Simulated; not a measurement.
## Predicting a coupling of NiSO4 from a short series in U

How does one exchange coupling of NiSO4 follow the Hubbard U? One row of the series is withheld as a test of the fit.

Main program and level: unnamed code; PBEsol with U = 6 eV on Ni d; plane-wave spin-polarised DFT, collinear, default PAW files, exchange couplings from one run's states.

In doubt: couplings from runs with rigid moments are approximate, which bears on exchange couplings and what follows from them; warnings of the run leave room for a lower electronic state (in some of the runs), so energies may not be the lowest and differences between runs may mislead.

### Step 1. The structure

The structure is orthorhombic, space group Cmcm (No. 63). Conventional cell: a = 5.155 Å, b = 7.842 Å, c = 6.338 Å, α = 90.00°, β = 90.00°, γ = 90.00°. Ni has 6 O at 1.99 to 2.05 Å nearest. Nearest to S lie 4 O at 1.53 to 1.60 Å. Nearest to O lie 1 S at 1.53 Å and 1 Ni at 1.99 Å. Nearest to O lie 1 S at 1.60 Å and 2 Ni at 2.05 Å. Farther neighbours and most contacts between anions are not listed.

### Step 2. The reference run

input.yaml

```yaml
crystal:
  lattice:
    - [2.5775, -3.921, 0.0]
    - [2.5775, 3.921, 0.0]
    - [0.0, 0.0, 6.338]
  atoms:
    - { symbol: Ni, position: [0.0, 0.0, 0.0], spin: 1.7 }
    - { symbol: Ni, position: [0.0, 0.0, 0.5], spin: -1.7 }
    - { symbol: S, position: [0.64, 0.36, 0.25] }
    - { symbol: S, position: [0.36, 0.64, 0.75] }
    - { symbol: O, position: [0.75, 0.25, 0.05] }
    - { symbol: O, position: [0.25, 0.75, 0.55] }
    - { symbol: O, position: [0.25, 0.75, 0.95] }
    - { symbol: O, position: [0.75, 0.25, 0.45] }
    - { symbol: O, position: [0.77, 0.73, 0.25] }
    - { symbol: O, position: [0.23, 0.27, 0.75] }
    - { symbol: O, position: [0.73, 0.77, 0.75] }
    - { symbol: O, position: [0.27, 0.23, 0.25] }
magnetization:
  spin_polarized: true
kpoints:
  mp_grid: { grid: [8, 8, 6] }
  band_path:
    path:
      - [0.0, 0.0, 0.0]
      - [0.3580298249, 0.3580298249, 0.0]
      - [-0.3580298249, 0.6419701751, 0.0]
      - [-0.5, 0.5, 0.0]
      - [0.0, 0.0, 0.0]
      - [-0.5, 0.5, 0.5]
      - [-0.3580298249, 0.6419701751, 0.5]
    npoints: 11
hamiltonian:
  xc: pbesol
  hubbard:
    sites: [{ species: Ni, l: d, u_eff: 6.0, starting_ns: occupation_matrices }]
    projectors: ortho-atomic
scf:
  occupations: { method: fermi_dirac, width: 0.1 }
  lower_state_search: "off"
output:
  write_bands: true
  eigenstates:
    nscf_kmesh: { grid: [10, 10, 6] }
    top_band: c96
    exchange_couplings: { magnetic: [{ species: Ni }], moments: rigid }
checkpoint:
  read: ground.run
```

The run is started by

```sh
$ dft run input.yaml --threads 8 --pin off --max-ram 16384MiB --backend cpu --events-out ev --progress --plain --runs-dir out
```

Numbers of over 12 decimals in the logs are rounded to 6 here.

The log of the run:

```text
[...]
k-point 1 ↑: bands = [... 44 lower, 5.4173, 5.9553, 6.0671, 6.0990, 9.9529, 10.3385, 10.3414, 11.5442, ... 10 higher]
  k-point 2 ↑: bands = [... 44 lower, 5.3469, 5.8622, 6.1061, 6.1202, 9.9301, 10.2910, 10.7118, 11.4006, ... 10 higher]
  k-point 113 ↓: bands = [... 44 lower, 5.4496, 6.0202, 6.1235, 6.2358, 9.9364, 10.3059, 12.1671, 12.4897, ... 10 higher]
Occupation matrices written to <dir>
[key lines of the parts left out:]
SCF converged after 16 iterations
Magnetization: 0.0000 μB (48.0000 up, 48.0000 down)
Free energy (F): -17857.093302 eV
Fermi energy:    8.044693 eV
```

Run time: 3.3 min. Hardware: 8 threads of Arm Neoverse N1, shared host; peak memory 4.2 GiB; 26 min of CPU time.

The state is antiferromagnetic, the couplings are taken by the formula for rigid moments, and E = −Σ J_ij e_i·e_j over ordered pairs of unit vectors. The series follows the Ni–Ni pairs at 5.16 Å that are the strongest in this run. The other runs read the same saved state with another U_eff and converge it again.

### Step 3. The series

| U (eV) | J (meV) | mean-field temperature (K) | largest moment (μB) | cheapest rotation on the mesh | gap |
| --- | --- | --- | --- | --- | --- |
| 0 | -3.484 | 177 | 1.51 | negative | open |
| 3.6 | ? | ? | ? | ? | ? |
| 6 | -1.167 | 59.0 | 1.69 | negative | open |
| 8.4 | -0.7582 | 37.2 | 1.74 | negative | open |

The cheapest rotation is the lowest energy of a small turn of the moments; a negative one marks a state that is not the lowest by its couplings. Wanted: J at U = 3.6 eV.

### Step 4. The fit

As a first guess: antiferromagnetic exchange by virtual hops, direct or through an anion, goes as t²/(U + Δ) in its simplest form, with a hopping t and an offset Δ that U does not change. Then 1/|J| is a straight line in U: 1/|J| = a + b U.

| x = U | y = 1/\|J\| | x − x̄ | y − ȳ | fit |
| --- | --- | --- | --- | --- |
| 0 | 0.2870 | -4.8 | -0.534 | 0.2570 |
| 6 | 0.8569 | 1.20 | 0.0360 | 0.9619 |
| 8.4 | 1.319 | 3.60 | 0.498 | 1.244 |

With x̄ = 4.8 and ȳ = 0.8209, least squares gives b = Σ(x − x̄)(y − ȳ)/Σ(x − x̄)² = 0.1175 and a = ȳ − b x̄ = 0.2570. At x = 3.6 the line gives y = 0.6800, so J = -1.47 meV.

### Step 5. Results

| Property | Result |
| --- | --- |
| J predicted by the fit | -1.47 meV |
| J of the withheld run | -1.81 meV |
| mean-field temperature of the withheld run | 92.6 K |
| largest moment of the withheld run | 1.64 μB |
| its cheapest rotation and gap | negative, open |

The fit predicts -1.47 meV, and the withheld run gave -1.81 meV: a miss of 19 %. The line holds the rows used within 12 % of J, so the simple law is only rough over this range. No offset Δ is read from this fit. In 4 of the 4 runs the program gave no Tyablikov temperature (state not lowest). In every row the state is not the lowest by its own couplings, so another order may lie lower. Where the cheapest rotation is negative the state is not the lowest by its own couplings, or nearly so, and the mean-field temperature can be that of another order; the fit is made on J alone. At constrained moments the reference run gives -1.03 meV for these pairs.

What this leaves open: Couplings at rigid moments can miss size and sign. Temperatures are mean-field values for classical spins, which lie above the model's own transition. Against total energies, these couplings put the other orders at 3.1 meV («antiferro q=(0,1/2,0) +−−+», self-consistent 2.8), 5.0 meV («antiferro q=(0,1/2,1/2) +−+−», self-consistent 4.1), 10 meV («antiferro q=(0,0,1/2) +−+−», self-consistent 8.3) and 20 meV («ferro ++», self-consistent 17) a magnetic atom above «antiferro +−» (free energies at a smearing of 0.1 eV; pairs out to 10.8 Å, the last 1 Å of which moves the sums by up to 0.020 meV; q in fractions of the reciprocal vectors of the smallest cell). The cell is a database entry; whether it is the phase that this substance takes at low temperature was not checked, so the results belong to this structure alone. The program's own search for lower states was off in the run that this rests on.

[Logs and program files are shortened in this print: banners, set-up blocks, solver, clock and traceback lines can be left out without a mark of their own.]

[Logs are printed without paths, hosts, clocks, repeated set-up lines and the standing remarks that a program may print on its own settings, such as how far it seeks lower states.]

[Hosts, paths, dates, database ids (printed as entryN), source tags and the programs' standing remarks are cut or masked in the printed files.]

[Where a cell is said to come from a database of computed structures, the database is the Materials Project.]
